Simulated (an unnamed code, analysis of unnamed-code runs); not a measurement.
# Preparing Li3VO4 (Pmn2_1) as a host crystal, part 2 of 3

Aim: the runs on the perfect crystal Li3VO4 (Pmn2_1) that a defect calculation needs first.

unnamed code; plane-wave PAW DFT, LDA; single point of the host's primitive cell on a dense mesh (the session's first sound run).

So far: Starting point; Primitive cell on a dense mesh; Self-consistent run.

## Step 4: Defect free supercell relaxed from its symmetric sites

This cell, the one that will hold the defects, is built from the relaxed host. Its coarser k-points can move the atoms a little, so it is relaxed from the symmetric sites, as the reference for the test of stability.

This step: plane-wave PAW DFT, LDA; relaxation of the defect-free supercell from its symmetric sites (unnamed code).

pristine.symmetric/input.yaml reads:

```yaml
crystal:
  lattice:
    - [12.3769927748, 0.0, 0.0]
    - [0.0, 10.6562081996, 0.0]
    - [0.0, 0.0, 9.6291556448]
  atoms:
    - { symbol: Li, position: [0.1237125008, 0.3335884298, 0.0054323803] }
    - { symbol: Li, position: [0.1262874992, 0.1664115702, 0.2554323803] }
    - { symbol: Li, position: [0.3737125008, 0.1664115702, 0.2554323803] }
    - { symbol: Li, position: [0.3762874992, 0.3335884298, 0.0054323803] }
    - { symbol: Li, position: [0.25, 0.0846792612, 0.0056451898] }
    - { symbol: Li, position: [0.0, 0.4153207388, 0.2556451898] }
    - { symbol: V, position: [0.0, 0.0844663444, 0.000748781] }
    - { symbol: V, position: [0.25, 0.4155336556, 0.250748781] }
    - { symbol: O, position: [0.1135332486, 0.1603749432, 0.0556331387] }
    - { symbol: O, position: [0.0, 0.0856100603, 0.3243598766] }
    - { symbol: O, position: [0.3864667514, 0.1603749432, 0.0556331387] }
    - { symbol: O, position: [0.1364667514, 0.3396250568, 0.3056331387] }
    - { symbol: O, position: [0.3635332486, 0.3396250568, 0.3056331387] }
    - { symbol: O, position: [0.25, 0.0676442926, 0.3050131146] }
    - { symbol: O, position: [0.0, 0.4323557074, 0.0550131146] }
    - { symbol: O, position: [0.25, 0.4143899397, 0.0743598766] }
    - { symbol: Li, position: [0.1237125008, 0.3335884298, 0.5054323803] }
    - { symbol: Li, position: [0.1262874992, 0.1664115702, 0.7554323803] }
    - { symbol: Li, position: [0.3737125008, 0.1664115702, 0.7554323803] }
    - { symbol: Li, position: [0.3762874992, 0.3335884298, 0.5054323803] }
    - { symbol: Li, position: [0.25, 0.0846792612, 0.5056451898] }
    - { symbol: Li, position: [0.0, 0.4153207388, 0.7556451899] }
    - { symbol: V, position: [0.0, 0.0844663444, 0.500748781] }
    - { symbol: V, position: [0.25, 0.4155336556, 0.750748781] }
    - { symbol: O, position: [0.1135332486, 0.1603749432, 0.5556331387] }
    - { symbol: O, position: [0.0, 0.0856100603, 0.8243598766] }
    - { symbol: O, position: [0.3864667514, 0.1603749432, 0.5556331387] }
    - { symbol: O, position: [0.1364667514, 0.3396250568, 0.8056331387] }
    - { symbol: O, position: [0.3635332486, 0.3396250568, 0.8056331387] }
    - { symbol: O, position: [0.25, 0.0676442926, 0.8050131146] }
[... 92 atom lines left out ...]
    - { symbol: O, position: [0.8864667514, 0.6603749432, 0.5556331387] }
    - { symbol: O, position: [0.6364667514, 0.8396250568, 0.8056331387] }
    - { symbol: O, position: [0.8635332486, 0.8396250568, 0.8056331387] }
    - { symbol: O, position: [0.75, 0.5676442926, 0.8050131146] }
    - { symbol: O, position: [0.5, 0.9323557074, 0.5550131146] }
    - { symbol: O, position: [0.75, 0.9143899397, 0.5743598766] }
basis:
  ecutwfc: 420
  xc_grid: 2
hamiltonian:
  xc: lda
kpoints:
  mp_grid: { grid: [1, 1, 1] }
scf:
  occupations: { method: fermi_dirac, width: 0.01 }
  max_iter: 80
output:
  forces: true
relax:
  f_tol: 0.01
  max_steps: 60
  escape_saddle: false
checkpoint:
  write: "../pristine.symmetric.run"
  compress: false
  write_wavefunctions: false
  write_every: 100000
```

Command:

```
$ dft run input.yaml --threads 4 --pin off --max-ram 7536MiB --backend cpu --events-out ev --progress --plain --runs-dir out
```

Numbers of over 12 decimals in the logs are rounded to 6 here.

The log of the run:

```text
[... repeated set-up lines and file paths are left out, and long positions are rounded to six places ...]
[...]
Crystal: 128 atoms, lattice volume = 1270.007 Å³
Basis set: ecut = 420 eV, 24799 PW (Γ), exchange–correlation on 180×144×144 points (8 copies of the dense FFT grid, shifted against one another)
Bands: 496, of which v1, the nominal top of the filled ones, is band 368 counted from 1 (367 counted from 0)
Symmetry: 32 space group operations
[...]
k-points: 1
[...]
SCF iter   1: F=—  HF=-91132.636929 eV  |F-HF|=—  |Δ(HF+E_count)|=         —  Δρ=1.60e-2  dr2=2.87e0  ethr=1.77e-3  ⟨swp⟩=6.0  Hψ=1829  notcnv=0
[...]
SCF iter   8: F=-91131.697942 eV  HF=-91131.697941 eV  |F-HF|=1.93e-7  |Δ(HF+E_count)|=   1.26e-5  Δρ=9.74e-6  dr2=1.70e-6  ethr=3.40e-10  ⟨swp⟩=2.0  Hψ=1369  notcnv=0
SCF 1 converged in 8 iterations: F = -91131.697942 eV  dr2 = 1.70e-6
[...]
relax step   1: F+E_penalty+E_count = -91131.69794164 eV  Δ(F+E_penalty+E_count) = +0.000e0 eV  max|allowed force component| = 4.658e-2 eV/Å  Δτ_max = 0.0000 Å  (8 SCF iters, dr2 threshold 2.50e-6 eV, accepted)
[... the SCF cycles and remarks between the steps are left out from here to the last step ...]
relax step   2: F+E_penalty+E_count = -91131.69830955 eV  Δ(F+E_penalty+E_count) = -3.679e-4 eV  max|allowed force component| = 2.301e-2 eV/Å  Δτ_max = 0.0006 Å  (5 SCF iters, dr2 threshold 1.36e-7 eV, accepted)
SCF iter   1: F=—  HF=-91131.696006 eV  |F-HF|=—  |Δ(HF+E_count)|=         —  Δρ=6.73e-5  dr2=3.10e-5  ethr=4.45e-8  ⟨swp⟩=4.0  Hψ=903  notcnv=0  defer=96
[...]
SCF iter   6: F=-91131.698438 eV  HF=-91131.698438 eV  |F-HF|=1.50e-9  |Δ(HF+E_count)|=   1.22e-8  Δρ=8.56e-7  dr2=8.87e-9  ethr=1.36e-11  ⟨swp⟩=3.0  Hψ=951  notcnv=0
SCF 3 converged in 6 iterations: F = -91131.698438 eV  dr2 = 8.87e-9
relax step   3: F+E_penalty+E_count = -91131.69843785 eV  Δ(F+E_penalty+E_count) = -1.283e-4 eV  max|allowed force component| = 1.510e-3 eV/Å  Δτ_max = 0.0004 Å  (6 SCF iters, accepted)
SCF converged after 6 iterations
Free energy (F): -91131.698438 eV
[...]
Internal energy: -91131.698438 eV  (E = F + TS)
E sigma→0 (E₀):  -91131.698438 eV
Fermi energy:    5.344532 eV
[...]
--- Forces (eV/Å), atoms counted from 1 ---
  atom   1  Li    -0.00009226    -0.00028597    -0.00151024
  atom   2  Li     0.00009226     0.00028597    -0.00151024
  atom   3  Li    -0.00009226     0.00028597    -0.00151024
  atom   4  Li     0.00009226    -0.00028597    -0.00151024
  atom   5  Li     0.00000000     0.00010619    -0.00109908
  atom   6  Li     0.00000000    -0.00010619    -0.00109908
  atom   7  V      0.00000000     0.00017304     0.00005025
  atom   8  V      0.00000000    -0.00017304     0.00005025
  atom   9  O      0.00023324    -0.00004347     0.00106761
  atom  10  O      0.00000000    -0.00018670     0.00082331
  atom  11  O     -0.00023324    -0.00004347     0.00106761
  atom  12  O     -0.00023324     0.00004347     0.00106761
  atom  13  O      0.00023324     0.00004347     0.00106761
  atom  14  O     -0.00000000    -0.00013106     0.00110719
  atom  15  O     -0.00000000     0.00013106     0.00110719
  atom  16  O     -0.00000000     0.00018670     0.00082331
  atom  17  Li    -0.00009226    -0.00028597    -0.00151024
  atom  18  Li     0.00009226     0.00028597    -0.00151024
  atom  19  Li    -0.00009226     0.00028597    -0.00151024
  atom  20  Li     0.00009226    -0.00028597    -0.00151024
  atom  21  Li     0.00000000     0.00010619    -0.00109908
  atom  22  Li     0.00000000    -0.00010619    -0.00109908
  atom  23  V     -0.00000000     0.00017304     0.00005025
  atom  24  V     -0.00000000    -0.00017304     0.00005025
  atom  25  O      0.00023324    -0.00004347     0.00106761
  atom  26  O      0.00000000    -0.00018670     0.00082331
  atom  27  O     -0.00023324    -0.00004347     0.00106761
  atom  28  O     -0.00023324     0.00004347     0.00106761
  atom  29  O      0.00023324     0.00004347     0.00106761
  atom  30  O     -0.00000000    -0.00013106     0.00110719
  atom  31  O     -0.00000000     0.00013106     0.00110719
  atom  32  O     -0.00000000     0.00018670     0.00082331
  atom  33  Li    -0.00009226    -0.00028597    -0.00151024
  atom  34  Li     0.00009226     0.00028597    -0.00151024
  atom  35  Li    -0.00009226     0.00028597    -0.00151024
  atom  36  Li     0.00009226    -0.00028597    -0.00151024
  atom  37  Li     0.00000000     0.00010619    -0.00109908
  atom  38  Li    -0.00000000    -0.00010619    -0.00109908
  atom  39  V     -0.00000000     0.00017304     0.00005025
  atom  40  V     -0.00000000    -0.00017304     0.00005025
[...]
atom 117  Li     0.00000000     0.00010619    -0.00109908
  atom 118  Li    -0.00000000    -0.00010619    -0.00109908
  atom 119  V      0.00000000     0.00017304     0.00005025
  atom 120  V      0.00000000    -0.00017304     0.00005025
  atom 121  O      0.00023324    -0.00004347     0.00106761
  atom 122  O     -0.00000000    -0.00018670     0.00082331
  atom 123  O     -0.00023324    -0.00004347     0.00106761
  atom 124  O     -0.00023324     0.00004347     0.00106761
  atom 125  O      0.00023324     0.00004347     0.00106761
  atom 126  O     -0.00000000    -0.00013106     0.00110719
  atom 127  O      0.00000000     0.00013106     0.00110719
  atom 128  O      0.00000000     0.00018670     0.00082331
  max |Σ_I F_I| component: 5.73e-5 eV/Å
--- Relaxed structure (3 steps of the walk, 3 accepted, 0 SCFs on fresh bases) ---
  F+E_penalty+E_count = -91131.69843785 eV   max|allowed force component| = 1.510e-3 eV/Å
  atoms:
    - { symbol: Li, position: [0.123727, 0.333579, 0.005444] }
    - { symbol: Li, position: [0.126273, 0.166421, 0.255444] }
    - { symbol: Li, position: [0.373727, 0.166421, 0.255444] }
    - { symbol: Li, position: [0.376273, 0.333579, 0.005444] }
    - { symbol: Li, position: [0.25, 0.084660, 0.005624] }
    - { symbol: Li, position: [0, 0.415340, 0.255624] }
    - { symbol: V, position: [0, 0.084463, 0.000651] }
    - { symbol: V, position: [0.25, 0.415537, 0.250651] }
    - { symbol: O, position: [0.113518, 0.160342, 0.055672] }
    - { symbol: O, position: [0, 0.085600, 0.324380] }
    - { symbol: O, position: [0.386482, 0.160342, 0.055672] }
    - { symbol: O, position: [0.136482, 0.339658, 0.305672] }
    - { symbol: O, position: [0.363518, 0.339658, 0.305672] }
    - { symbol: O, position: [0.25, 0.067613, 0.305010] }
    - { symbol: O, position: [0, 0.432387, 0.055010] }
    - { symbol: O, position: [0.25, 0.414400, 0.074380] }
    - { symbol: Li, position: [0.123727, 0.333579, 0.505444] }
    - { symbol: Li, position: [0.126273, 0.166421, 0.755444] }
    - { symbol: Li, position: [0.373727, 0.166421, 0.755444] }
    - { symbol: Li, position: [0.376273, 0.333579, 0.505444] }
    - { symbol: Li, position: [0.25, 0.084660, 0.505624] }
    - { symbol: Li, position: [0, 0.415340, 0.755624] }
    - { symbol: V, position: [0, 0.084463, 0.500651] }
    - { symbol: V, position: [0.25, 0.415537, 0.750651] }
    - { symbol: O, position: [0.113518, 0.160342, 0.555672] }
    - { symbol: O, position: [0, 0.085600, 0.824380] }
    - { symbol: O, position: [0.386482, 0.160342, 0.555672] }
    - { symbol: O, position: [0.136482, 0.339658, 0.805672] }
    - { symbol: O, position: [0.363518, 0.339658, 0.805672] }
    - { symbol: O, position: [0.25, 0.067613, 0.805010] }
    - { symbol: O, position: [0, 0.432387, 0.555010] }
    - { symbol: O, position: [0.25, 0.414400, 0.574380] }
    - { symbol: Li, position: [0.123727, 0.833579, 0.005444] }
    - { symbol: Li, position: [0.126273, 0.666421, 0.255444] }
    - { symbol: Li, position: [0.373727, 0.666421, 0.255444] }
    - { symbol: Li, position: [0.376273, 0.833579, 0.005444] }
    - { symbol: Li, position: [0.25, 0.584660, 0.005624] }
    - { symbol: Li, position: [0, 0.915340, 0.255624] }
    - { symbol: V, position: [0, 0.584463, 0.000651] }
    - { symbol: V, position: [0.25, 0.915537, 0.250651] }
    - { symbol: O, position: [0.113518, 0.660342, 0.055672] }
    - { symbol: O, position: [0, 0.585600, 0.324380] }
    - { symbol: O, position: [0.386482, 0.660342, 0.055672] }
    - { symbol: O, position: [0.136482, 0.839658, 0.305672] }
    - { symbol: O, position: [0.363518, 0.839658, 0.305672] }
    - { symbol: O, position: [0.25, 0.567613, 0.305010] }
    - { symbol: O, position: [0, 0.932387, 0.055010] }
    - { symbol: O, position: [0.25, 0.914400, 0.074380] }
    - { symbol: Li, position: [0.123727, 0.833579, 0.505444] }
    - { symbol: Li, position: [0.126273, 0.666421, 0.755444] }
    - { symbol: Li, position: [0.373727, 0.666421, 0.755444] }
    - { symbol: Li, position: [0.376273, 0.833579, 0.505444] }
    - { symbol: Li, position: [0.25, 0.584660, 0.505624] }
    - { symbol: Li, position: [0, 0.915340, 0.755624] }
    - { symbol: V, position: [0, 0.584463, 0.500651] }
    - { symbol: V, position: [0.25, 0.915537, 0.750651] }
    - { symbol: O, position: [0.113518, 0.660342, 0.555672] }
    - { symbol: O, position: [0, 0.585600, 0.824380] }
    - { symbol: O, position: [0.386482, 0.660342, 0.555672] }
    - { symbol: O, position: [0.136482, 0.839658, 0.805672] }
    - { symbol: O, position: [0.363518, 0.839658, 0.805672] }
    - { symbol: O, position: [0.25, 0.567613, 0.805010] }
    - { symbol: O, position: [0, 0.932387, 0.555010] }
    - { symbol: O, position: [0.25, 0.914400, 0.574380] }
    - { symbol: Li, position: [0.623727, 0.333579, 0.005444] }
    - { symbol: Li, position: [0.626273, 0.166421, 0.255444] }
    - { symbol: Li, position: [0.873727, 0.166421, 0.255444] }
    - { symbol: Li, position: [0.876273, 0.333579, 0.005444] }
    - { symbol: Li, position: [0.75, 0.084660, 0.005624] }
    - { symbol: Li, position: [0.5, 0.415340, 0.255624] }
    - { symbol: V, position: [0.5, 0.084463, 0.000651] }
    - { symbol: V, position: [0.75, 0.415537, 0.250651] }
    - { symbol: O, position: [0.613518, 0.160342, 0.055672] }
    - { symbol: O, position: [0.5, 0.085600, 0.324380] }
    - { symbol: O, position: [0.886482, 0.160342, 0.055672] }
    - { symbol: O, position: [0.636482, 0.339658, 0.305672] }
    - { symbol: O, position: [0.863518, 0.339658, 0.305672] }
    - { symbol: O, position: [0.75, 0.067613, 0.305010] }
    - { symbol: O, position: [0.5, 0.432387, 0.055010] }
    - { symbol: O, position: [0.75, 0.414400, 0.074380] }
    - { symbol: Li, position: [0.623727, 0.333579, 0.505444] }
    - { symbol: Li, position: [0.626273, 0.166421, 0.755444] }
    - { symbol: Li, position: [0.873727, 0.166421, 0.755444] }
    - { symbol: Li, position: [0.876273, 0.333579, 0.505444] }
    - { symbol: Li, position: [0.75, 0.084660, 0.505624] }
    - { symbol: Li, position: [0.5, 0.415340, 0.755624] }
    - { symbol: V, position: [0.5, 0.084463, 0.500651] }
    - { symbol: V, position: [0.75, 0.415537, 0.750651] }
[...]
- { symbol: Li, position: [0.623727, 0.833579, 0.005444] }
    - { symbol: Li, position: [0.626273, 0.666421, 0.255444] }
    - { symbol: Li, position: [0.873727, 0.666421, 0.255444] }
    - { symbol: Li, position: [0.876273, 0.833579, 0.005444] }
    - { symbol: Li, position: [0.75, 0.584660, 0.005624] }
    - { symbol: Li, position: [0.5, 0.915340, 0.255624] }
    - { symbol: V, position: [0.5, 0.584463, 0.000651] }
    - { symbol: V, position: [0.75, 0.915537, 0.250651] }
[...]
- { symbol: O, position: [0.863518, 0.839658, 0.305672] }
    - { symbol: O, position: [0.75, 0.567613, 0.305010] }
    - { symbol: O, position: [0.5, 0.932387, 0.055010] }
    - { symbol: O, position: [0.75, 0.914400, 0.074380] }
    - { symbol: Li, position: [0.623727, 0.833579, 0.505444] }
    - { symbol: Li, position: [0.626273, 0.666421, 0.755444] }
    - { symbol: Li, position: [0.873727, 0.666421, 0.755444] }
    - { symbol: Li, position: [0.876273, 0.833579, 0.505444] }
    - { symbol: Li, position: [0.75, 0.584660, 0.505624] }
    - { symbol: Li, position: [0.5, 0.915340, 0.755624] }
    - { symbol: V, position: [0.5, 0.584463, 0.500651] }
    - { symbol: V, position: [0.75, 0.915537, 0.750651] }
    - { symbol: O, position: [0.613518, 0.660342, 0.555672] }
    - { symbol: O, position: [0.5, 0.585600, 0.824380] }
    - { symbol: O, position: [0.886482, 0.660342, 0.555672] }
    - { symbol: O, position: [0.636482, 0.839658, 0.805672] }
    - { symbol: O, position: [0.863518, 0.839658, 0.805672] }
    - { symbol: O, position: [0.75, 0.567613, 0.805010] }
    - { symbol: O, position: [0.5, 0.932387, 0.555010] }
    - { symbol: O, position: [0.75, 0.914400, 0.574380] }
```

The job ended after 16 s (4 threads of Intel Xeon 6975P-C (Granite Rapids), shared host; peak memory 1.9 GiB; 58 s of CPU time).

No atom moved by 0.005 Å in the relaxation.

(Continued in part 3 of 3.)

[Logs are printed without paths, hosts, clocks, repeated set-up lines and the standing remarks that a program may print on its own settings, such as how far it seeks lower states.]

[Hosts, paths, dates, database ids (printed as entryN), source tags and the programs' standing remarks are cut or masked in the printed files.]

[Runs of the host that timed out are not shown.]

[For some hosts the program warned that the k-mesh of the response run may be too coarse for force constants and the static dielectric constant; such warnings are not always shown.]
